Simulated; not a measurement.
# O_i (void) (−1) in a 128-atom cell of C (Fd-3m), part 2 of 2

One charge state (−1) of a interstitial in C (Fd-3m), run in a cell of 128 host atoms with 1 O put in.

Plane-wave PAW DFT, PBEsol; relaxation and single points of a defect supercell at fixed charge in a uniform background.

So far. Step 2 (Geometry, PBEsol): Among the atoms that came to bonding distance: C56–O129 1.28 Å (from 1.78).

## (3) Single point on the relaxed structure

Level of this step: plane-wave PAW DFT, PBEsol; single point of a charged defect supercell on the structure relaxed with PBEsol; PAW set soft_1.

The relaxed structure is kept and the sampling changed to a 2×2×2 shifted mesh. This run also reports how far each state near the gap is spread, and the spin density at the nuclei.

The sampling is now a 2×2×2 shifted mesh.

Contents of qm1_M1.point/input.yaml:

```yaml
crystal:
  checkpoint: "../qm1_M1.relax.run"
  host: checkpoint
total_charge: -1
basis:
  ecutwfc: 420
  xc_grid: 2
hamiltonian:
  xc: pbesol
  pseudopotentials: { kind: paw, paw: { folder: soft_1 }, xc_functional: pbe }
kpoints:
  mp_grid: { grid: [2, 2, 2], shift: [0.5, 0.5, 0.5] }
magnetization:
  spin_polarized: true
  initial_magnetization: 1
  spin_locking: { lock_magnetization: hard }
scf:
  occupations: { method: fermi_dirac, width: 0.01 }
  max_iter: 100
output:
  forces: true
  eigenvalues: true
  charged_corrections:
    epsilon: 5.87
    static_epsilon: 5.87
    defect_position: [0.1875, 0.6875, 0.6875]
  eigenstates: { localisation: true }
  populations: true
  efg: {}
checkpoint:
  read: "../qm1_M1.relax.run"
  write: "../qm1_M1.point.run"
  compress: false
  write_wavefunctions: false
  write_every: 100000
```

The run is started by

```
dft run input.yaml --threads 4 --pin off --max-ram 7536MiB --backend cpu --events-out ev --progress --plain --runs-dir out
```

Numbers of over 12 decimals in the logs are rounded to 6 here.

The log of the run:

```text
[...]
crystal.checkpoint: the structure is that of <dir>, a `relax` run, at its step 16: its result, under pbesol at a charge of -1 e; 129 atoms read, 0 with a starting moment; crystal.structure_sha256 for this input is
[...]
Crystal: 129 atoms, lattice volume = 718.100 Å³
Basis set: ecut = 420 eV, 14163 PW (Γ), exchange–correlation on 144×144×144 points (8 copies of the dense FFT grid, shifted against one another)
Bands: 389, of which v1, the nominal top of the filled ones, is band 260 counted from 1 (259 counted from 0)
Symmetry: 1 space group operations
[...]
k-points: 4 of 8 (time reversal used)
[...]
Starting moments: Σ|m| = 1 μB on 129 of 129 sites; this step starts from the density that it was given
[...]
iter 1 solved again at ethr=8.63e-6 eV; its pass at ethr=3.10e-3 eV (dr2=4.48e-2 eV) is discarded
[...]
SCF iter   8: F=-32106.774291 eV  HF=-32106.774291 eV  |F-HF|=1.46e-11  |Δ(HF+E_count)|=   2.15e-9  Δρ=1.29e-7 (↑1.29e-7 ↓1.28e-7)  dr2=2.96e-10  dr2_m=2.82e-11  M=1.000 μB ∫|m|=1.006 μB  ethr=1.68e-12  ⟨swp⟩=3.0  Hψ=5479  notcnv=0
SCF 1 converged in 8 iterations: F = -32106.774291 eV  dr2 = 2.96e-10
[...]
SCF converged after 8 iterations
Stability checked in part: among states of this total moment the steps that led to this state did not find it unstable. No probe was made; neither looks for a lower state of another moment (fixed_total_moment; see scf.lower_state_search)
Magnetization: 1.0000 μB (260.0000 up, 259.0000 down)
Absolute magnetization: 1.0060 μB (∫|ρ↑−ρ↓|, with the PAW one-centre terms)
[...]
Per-site moments (μB) at R_I (Å): [(0.00230079, 0.632709), (0.0020208, 0.632047), (0.00181725, 0.633532), [... 126 left out ...]
Free energy (F): -32106.774291 eV
[...]
Internal energy: -32106.774239 eV  (E = F + TS)
E sigma→0 (E₀):  -32106.774265 eV
Entropy (-TS):   -0.000052 eV (-0.000 meV/atom)
Fermi energy:    17.872705 (↑ 17.943172, ↓ 15.657030) eV
[...]
--- Forces (eV/Å), atoms counted from 1 ---
  atom   1  C     -0.01413803     0.06962522     0.05165192
  atom   2  C     -0.04976998    -0.02192028    -0.03829073
  [... 21 atoms left out ...]
  atom  24  C     -0.32523557     0.01570288     0.04574922
  [... 5 atoms left out ...]
  atom  30  C     -0.05883386    -0.10202066    -0.08757266
  atom  31  C      0.00555185    -0.05138616     0.10761399
  atom  32  C      0.05761274    -0.00917026    -0.11432369
  [... 21 atoms left out ...]
  atom  54  C      0.03534773    -0.10881238    -0.21497947
  atom  55  C      0.36189664     0.04013300     0.15480682
  [... 5 atoms left out ...]
  atom  61  C      0.07666241     0.00184549     0.01067867
  atom  62  C     -0.14785407    -0.04314001     0.06630699
  atom  63  C     -0.01915775     0.34077827    -0.04706691
  [... 65 atoms left out ...]
  atom 129  O     -0.23824333     0.23474840    -0.01051494
  max |Σ_I F_I| component: 1.07e-6 eV/Å
--- PAW observables at the nuclei: V_zz in 10²¹ V/m², potentials from the cell's mean, atoms counted from 1 ---
  [... 46 lines on atoms farther from the defect left out ...]
  atom  24  C  V_zz =    -1.087143   η = 0.7007   by run symmetry: allowed
            electrostatic potential = -419.773616 V   contact ρ = 860.591094 e/Å³   contact ρ_s (e/Å³): all electrons +0.104026, valence +0.114387
  [... 10 lines on atoms farther from the defect left out ...]
  atom  30  C  V_zz =    -0.235139   η = 0.4513   by run symmetry: allowed
[...]
atom  31  C  V_zz =    +0.661180   η = 0.2212   by run symmetry: allowed
[...]
atom  32  C  V_zz =    +0.660720   η = 0.2180   by run symmetry: allowed
[...]
atom  54  C  V_zz =    -1.244366   η = 0.2851   by run symmetry: allowed
[...]
atom  55  C  V_zz =    +2.182549   η = 0.1185   by run symmetry: allowed
[...]
atom  61  C  V_zz =    +0.420653   η = 0.3915   by run symmetry: allowed
[...]
atom  62  C  V_zz =    +0.456984   η = 0.2511   by run symmetry: allowed
[...]
atom  63  C  V_zz =    -1.085552   η = 0.7113   by run symmetry: allowed
[...]
atom 129  O  V_zz =   +19.344437   η = 0.6161   by run symmetry: allowed
[...]
--- Charged-cell corrections in eV (Makov–Payne, q = -1.000 e, ε = 5.870) ---
[...]
E_corr1          = +0.395605  (monopole, q²α_M/2εL)
[...]
--- Band table (eV; the first three rows and the last of 8) ---
[...]
[... further k-points left out ...]
--- Löwdin populations: 129 sites ---
  site symbol       q [e]    m [muB]
     0      C      3.9940     0.0058
     1      C      3.9936     0.0051
  [... 21 atoms left out ...]
    23      C      3.9609     0.0186
  [... 5 atoms left out ...]
    29      C      3.9929     0.0090
    30      C      3.9850     0.0057
    31      C      3.9849     0.0057
  [... 21 atoms left out ...]
    53      C      3.9971     0.0094
    54      C      3.8371     0.0366
  [... 5 atoms left out ...]
    60      C      3.9948     0.0050
    61      C      3.9930     0.0070
    62      C      3.9606     0.0188
  [... 65 atoms left out ...]
   128      O      6.2657     0.0084
  spilling = 0.003575 (of n_electrons = 519.000000)
```

Run time: 4.4 min. Hardware: 4 threads of Arm Neoverse V1, shared host; peak memory 5.6 GiB; 17 min of CPU time.

Reading the cycles: dr2 is the Hartree energy of the density residual (eV), the measure of convergence; HF is the Harris–Foulkes estimate of the energy, which meets the free energy F at convergence.

Under PBEsol at a 2×2×2 shifted mesh the largest force component on this structure is 0.36 eV/Å, so it isn't at rest in these settings.

States next to the filling edge at the first k-point, on the run's own zero (eigenstates.tsv). The participation number counts the atoms that a state is spread over, of 129; bands count from 0.

| spin | band | energy (eV) | occupation | participation | largest share on | share |
| --- | --- | --- | --- | --- | --- | --- |
| down | 253 | 12.295 | 1.00 | 114.2 | O129 | 0.03 |
| down | 254 | 12.437 | 1.00 | 63.4 | O129 | 0.08 |
| down | 255 | 12.880 | 1.00 | 113.6 | O129 | 0.03 |
| down | 256 | 13.039 | 1.00 | 10.5 | O129 | 0.29 |
| down | 257 | 13.402 | 1.00 | 128.4 | C23 | 0.01 |
| down | 258 | 13.443 | 1.00 | 100.3 | O129 | 0.05 |
| down | 259 | 17.876 | 0.00 | 81.0 | C56 | 0.05 |
| down | 260 | 18.106 | 0.00 | 125.2 | C24 | 0.01 |
| down | 261 | 18.115 | 0.00 | 125.4 | C53 | 0.01 |
| down | 262 | 18.189 | 0.00 | 118.0 | C15 | 0.01 |
| down | 263 | 18.207 | 0.00 | 116.7 | C71 | 0.01 |
| up | 254 | 12.425 | 1.00 | 65.4 | O129 | 0.08 |
| up | 255 | 12.870 | 1.00 | 112.5 | O129 | 0.04 |
| up | 256 | 13.023 | 1.00 | 10.5 | O129 | 0.29 |
| up | 257 | 13.392 | 1.00 | 128.4 | C23 | 0.01 |
| up | 258 | 13.433 | 1.00 | 102.5 | O129 | 0.05 |
| up | 259 | 17.822 | 1.00 | 77.1 | C56 | 0.05 |
| up | 260 | 18.087 | 0.00 | 125.1 | C24 | 0.01 |
| up | 261 | 18.096 | 0.00 | 125.5 | C53 | 0.01 |
| up | 262 | 18.172 | 0.00 | 117.8 | C15 | 0.01 |
| up | 263 | 18.190 | 0.00 | 116.0 | C71 | 0.01 |
| up | 264 | 18.216 | 0.00 | 116.6 | C21 | 0.01 |

Under PBEsol at the first k-point of a 2×2×2 shifted mesh, the highest filled state is spin up, spread over 77 of 129 atoms, and the lowest empty one, 0.05 eV above it, is spin down, spread over 81 of 129 atoms.

Löwdin populations of the atoms near the centre, and their excess over far atoms of the same element, which can also hold differences between inequivalent host sites (the log counts sites from 0):

```
atom  distance from the centre (Å)  electrons  excess
O129                          1.08      6.266       -
 C61                          1.52      3.995   0.001
 C31                          1.55      3.985  -0.009
 C55                          1.73      3.837  -0.157
 C63                          1.74      3.961  -0.033
 C30                          1.78      3.993  -0.001
 C62                          1.78      3.993  -0.001
 C32                          1.78      3.985  -0.009
```

The atoms' spheres hold 0.35 of the 1 μB, none over 0.02 μB.

Contact couplings A = (2/3) μ0 ge μB gN μN ρs / (2S h), for each element's most abundant magnetic isotope:

| atom | isotope | distance from the centre (Å) | contact spin density (e/Å³) | A (MHz) |
| --- | --- | --- | --- | --- |
| C56 | 13C | 2.04 | 0.322 | 53.6 |
| C55 | 13C | 1.73 | 0.320 | 53.3 |
| O129 | 17O | 1.08 | 0.443 | -39.8 |
| C47 | 13C | 3.91 | 0.162 | 27.0 |
| C88 | 13C | 4.01 | 0.162 | 26.9 |
| C73 | 13C | 4.61 | 0.161 | 26.8 |
| C78 | 13C | 3.97 | 0.160 | 26.7 |
| C50 | 13C | 4.04 | 0.143 | 23.9 |
| C53 | 13C | 3.03 | 0.143 | 23.8 |
| C29 | 13C | 2.96 | 0.143 | 23.7 |

From the caveats of place-levels on the PBEsol run of this state at a 2×2×2 shifted mesh, each cut to its opening words:

- charge −1 (1 μB): it parts from the run at its places by a charge that spreads by about 2.7 Å along one vector (1.4 Å or more is wide), by its potential at epsilon 5.87, taken [...]
- charge −1 (1 μB): a band-filling correction moves a carrier to the host's band edge, which changes its energy by -0.462 eV

## (4) Outcome

- charge: −1
- total moment: 1.00 μB, locked in the input
- energy gained in the first finished relaxation of this state as set up: 17.68 eV, from the start as set up
- largest displacement from the places given at the start: 1.08 Å
- neighbours of O129: C 1.28, C 1.28, C 1.87, C 1.87, C 2.11, C 2.11 Å
- highest filled state at the first k-point: spin up, spread over 77 of 129 atoms
- lowest empty state at the first k-point: 0.05 eV above it, spin down, spread over 81 of 129 atoms

At charge −1 the cell relaxes by 17.68 eV from its start (a figure that depends in part on that start) in its first finished relaxation; after the last one (PBEsol) atoms stand up to 1.08 Å from the places given at the start; at the first k-point the highest filled state is spread over 77 of 129 atoms and the lowest empty one lies 0.05 eV above it. place-levels (PBEsol) holds charge −1 at 1 μB, and puts (0/−1) at 4.07 eV (with band filling) and (−1/−2) at 4.08 eV (with band filling) above the valence top, with a gap of 4.02 eV. The energy fell by 17.680 eV from the randomly displaced start; against the sites as typed, O129 ends farthest off, by 1.08 Å, once the mean shift is taken out. O129 ends 1.08 Å from where it was put, so the defect's name tells the start alone. Against a neutral run at the same places, place-levels reads the difference in charge as wide (2.68 Å where it is widest against the cell, wide from 1.42 Å); the carrier so read can be that of either run. Under PBEsol at a 2×2×2 shifted mesh, the place-levels run that reads this state adds a band-filling term of -0.46 eV, which it does where it finds carriers beyond a band edge of the host. Under PBEsol the spin or a carrier reads as spread out; as far as it is, those hyperfine couplings shrink as the cell grows and aren't those of a centre alone. What this leaves open: PBEsol makes the gap too small and tends to spread out bound carriers; force components of up to 0.36 eV/Å remain in a run at the final settings.

[Logs are printed without paths, hosts, clocks, repeated set-up lines and the standing remarks that a program may print on its own settings, such as how far it seeks lower states.]

[Hosts, paths, dates, database ids (printed as entryN), source tags and the programs' standing remarks are cut or masked in the printed files.]

[A defect's name tells the site on which it was built; relaxed atoms can leave that site.]

[For some hosts the program warned that the k-mesh of the response run may be too coarse for force constants and the static dielectric constant; such warnings are not shown here.]
